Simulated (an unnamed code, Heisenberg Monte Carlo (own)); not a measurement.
# From J_ij to an ordering temperature, by hand: MnGa2S4

Task: from a short table of exchange couplings for MnGa2S4, derive the molecular field and what follows from it.

Method: PBEsol with U = 4 eV on Mn d; plane-wave spin-polarised DFT, collinear, default PAW files, exchange couplings from one run's states, in the unnamed code.

In doubt: couplings from runs with rigid moments are approximate, which bears on exchange couplings and what follows from them.

### 1. Starting point

The structure is tetragonal, space group I-4 (No. 82). Conventional cell: a = 5.453 Å, b = 5.453 Å, c = 10.287 Å, α = 90.00°, β = 90.00°, γ = 90.00°. Nearest to Mn lie 4 S at 2.42 Å. Nearest to Ga lie 4 S at 2.29 Å. Ga has 4 S at 2.28 Å nearest. S has 2 Ga at 2.28 to 2.29 Å and 1 Mn at 2.42 Å nearest. Nearest to S lie 2 Ga at 2.28 to 2.29 Å and 1 Mn at 2.42 Å. S has 2 Ga at 2.28 to 2.29 Å and 1 Mn at 2.42 Å nearest. Farther neighbours and most contacts between anions are not listed.

### 2. The couplings

input.yaml reads:

```yaml
crystal:
  lattice:
    - [-2.7263527453, 2.7263527453, 5.143627892]
    - [5.4527054906, -5.4527054906, 10.287255784]
    - [2.7263527453, 2.7263527453, -5.143627892]
  atoms:
    - { symbol: Mn, position: [0.25, 0.375, 0.5], spin: 4.3 }
    - { symbol: Mn, position: [0.25, 0.875, 0.5], spin: -4.3 }
    - { symbol: Ga, position: [0.75, 0.125, 0.5] }
    - { symbol: Ga, position: [0.75, 0.625, 0.5] }
    - { symbol: Ga, position: [0.5, 0.25, 0.0] }
    - { symbol: Ga, position: [0.5, 0.75, 0.0] }
    - { symbol: S, position: [0.37923259, 0.439590635, 0.02051129] }
    - { symbol: S, position: [0.37923259, 0.939590635, 0.02051129] }
    - { symbol: S, position: [0.12081873, 0.07066501, 0.50005132] }
    - { symbol: S, position: [0.12081873, 0.57066501, 0.50005132] }
    - { symbol: S, position: [0.6412787, 0.310383705, 0.49994868] }
    - { symbol: S, position: [0.6412787, 0.810383705, 0.49994868] }
    - { symbol: S, position: [0.85866998, 0.17936065, 0.97948871] }
    - { symbol: S, position: [0.85866998, 0.67936065, 0.97948871] }
magnetization:
  spin_polarized: true
kpoints:
  mp_grid: { grid: [8, 4, 8] }
  band_path:
    path:
      - [0.0, 0.0, 0.0]
      - [0.0, 0.5, 0.0]
      - [0.5, 0.5, -0.5]
      - [0.0, 0.0, 0.0]
      - [-0.5, 0.0, 0.0]
      - [0.0, 1.0, -0.5]
      - [0.0, 0.0, 0.0]
    npoints: 11
hamiltonian:
  xc: pbesol
  hubbard:
    sites: [{ species: Mn, l: d, u_eff: 4.0, starting_ns: occupation_matrices }]
    projectors: ortho-atomic
scf:
  occupations: { method: fermi_dirac, width: 0.05 }
  lower_state_search: "off"
output:
  write_bands: true
  eigenstates:
    nscf_kmesh: { grid: [8, 4, 8] }
    top_band: c130
    exchange_couplings: { magnetic: [{ species: Mn }], moments: rigid }
checkpoint:
  read: ground.run
```

Command:

```bash
$ dft run input.yaml --threads 4 --pin off --max-ram 8192MiB --backend cpu --events-out ev --progress --plain --runs-dir out
```

Numbers of over 12 decimals in the logs are rounded to 6 here.

Output:

```text
[...]
k-point 0 ↑: bands = [... 61 lower, 4.6947, 5.0639, 5.1191, 5.2364, 7.6480, 8.1527, 8.5068, 8.7125, ... 15 higher]
  k-point 1 ↑: bands = [... 61 lower, 4.6379, 4.7319, 5.0732, 5.1625, 8.0266, 8.3140, 8.5202, 8.6337, ... 15 higher]
  k-point 2 ↑: bands = [... 61 lower, 4.4701, 4.8059, 4.9000, 5.1020, 8.2444, 8.3751, 8.5061, 8.6250, ... 15 higher]
  k-point 131 ↓: bands = [... 61 lower, 4.4333, 4.5381, 4.6961, 5.1233, 8.1116, 8.2131, 8.4183, 8.5924, ... 15 higher]
Occupation matrices written to <dir>
[key lines of the parts left out:]
SCF converged after 12 iterations
Magnetization: 0.0000 μB (65.0000 up, 65.0000 down)
Free energy (F): -29796.624331 eV
Fermi energy:    6.515446 eV
```

It took 28 min on 4 threads of Arm Neoverse V1, shared host; peak memory 5.3 GiB.

This run about the antiferromagnetic state, at rigid moments, gave the couplings below. The convention is E = −Σ J_ij e_i·e_j over ordered pairs of unit vectors, so every pair counts twice and J > 0 favours parallel moments. The Mn atoms that carry the moments see the same couplings, so one of them stands for all; s is +1 for neighbours whose moment is parallel in this state and −1 for opposed ones.

| distance (Å) | neighbours z | s | J (meV) |
| --- | --- | --- | --- |
| 5.45 | 2 | +1 | -0.199 |
| 5.45 | 2 | -1 | -0.198 |
| 6.43 | 4 | +1 | -0.152 |
| 6.43 | 4 | -1 | -0.154 |
| 7.71 | 4 | -1 | -0.301 |
| 10.04 | 4 | +1 | -0.0168 |
| 10.04 | 4 | +1 | -0.0368 |
| 10.04 | 4 | -1 | -0.0367 |
| 10.04 | 4 | -1 | -0.0168 |

Shells beyond 10.04 Å are left out: from this cut on the running sum stays, over the next shells, within 2.5 % of the sum out to 10.9 Å, so closeness to the program's value is partly built in; the exercise shows the formula.

### 3. Mean-field temperature

Replace the neighbours of one spin by their thermal mean, ⟨e_j⟩ = s_j m ẑ. Since each pair enters the energy twice, the spin feels E = −h e_z with h = 2 J₀ m and J₀ = Σ z s J. A classical unit vector in this field has m = L(h/k_BT), and the Langevin function starts as L(x) ≈ x/3. A solution with m ≠ 0 first appears where 2 J₀/(3 k_BT) = 1.

| distance (Å) | z × s × J | term (meV) | running J₀ (meV) | 2 J₀/3k_B (K) |
| --- | --- | --- | --- | --- |
| 5.45 | 2 × (+1) × (-0.199) | -0.398 | -0.398 | -3.08 |
| 5.45 | 2 × (-1) × (-0.198) | 0.396 | -0.00200 | -0.0155 |
| 6.43 | 4 × (+1) × (-0.152) | -0.608 | -0.61 | -4.72 |
| 6.43 | 4 × (-1) × (-0.154) | 0.616 | 0.00600 | 0.0464 |
| 7.71 | 4 × (-1) × (-0.301) | 1.20 | 1.21 | 9.36 |
| 10.04 | 4 × (+1) × (-0.0168) | -0.0672 | 1.14 | 8.84 |
| 10.04 | 4 × (+1) × (-0.0368) | -0.147 | 0.996 | 7.70 |
| 10.04 | 4 × (-1) × (-0.0367) | 0.147 | 1.14 | 8.84 |
| 10.04 | 4 × (-1) × (-0.0168) | 0.0672 | 1.21 | 9.36 |

With k_B = 0.08617 meV/K: T = 2 × 1.210 / (3 × 0.08617) = 9.36 K. The program, summing all shells, gives 9.45 K.

### 4. Energies of other orders

The energy of a collinear order is −Σ z s J a spin, with the signs s of that order. Summed by program over every pair out to 10.9 Å, against the free energies of self-consistent runs at a smearing of 0.05 eV (meV a magnetic atom, above «antiferro q=(0,1/2,0) +−»; q in fractions of the reciprocal vectors of the smallest cell):

| typed order | from the couplings | self-consistent | largest moment (μB) |
| --- | --- | --- | --- |
| antiferro q=(0,0,1/2) +− | 1.62 | 1.34 | 4.28 |
| antiferro q=(1/2,1/2,1/2) +− | 1.56 | 1.56 | 4.28 |
| ferro + | 4.87 | 3.83 | 4.28 |

### 5. Results

| Item | Value |
| --- | --- |
| J₀ from the table | 1.21 meV |
| mean-field temperature by hand | 9.36 K |
| mean-field temperature of the program | 9.45 K |

The table gives J₀ = 1.21 meV and a mean-field temperature of 9.36 K, 0.96 % from the program's value. Summed by distance, the neighbours at 7.71 Å support the order most, with 1.20 meV. The negative terms, 4 of 9, work against the order and lower J₀ by 1.22 meV together. The couplings miss the energies of the other orders by up to 27 %; leaving out the last 1 Å of pairs moves the sums by up to 0.429 meV. Monte Carlo (own code) at these settings puts a heat-capacity peak at 4.50 K, with an order of 0.04 along this pattern at the lowest temperature, so the peak need not be this order's. Mean field leaves out fluctuations and overshoots; the program gave no Tyablikov temperature for this state.

What this leaves open: This exercise is set only for crystals whose listed pairs give the program's mean-field value within 4 %, so that agreement is no test of the method. Temperatures are for classical spins of fixed length. Couplings at rigid moments can miss size and sign. The cell is a computed entry of a database, at its computed volume; whether it is the phase that this substance takes at low temperature was not checked, so the results belong to this structure alone. The program's own search for lower states was off in the run that this rests on.

[Logs and program files are shortened in this print: banners, set-up blocks, solver, clock and traceback lines can be left out without a mark of their own.]

[Logs are printed without paths, hosts, clocks, repeated set-up lines and the standing remarks that a program may print on its own settings, such as how far it seeks lower states.]

[Hosts, paths, dates, database ids (printed as entryN), source tags and the programs' standing remarks are cut or masked in the printed files.]

[Where a cell is said to come from a database of computed structures, the database is the Materials Project.]
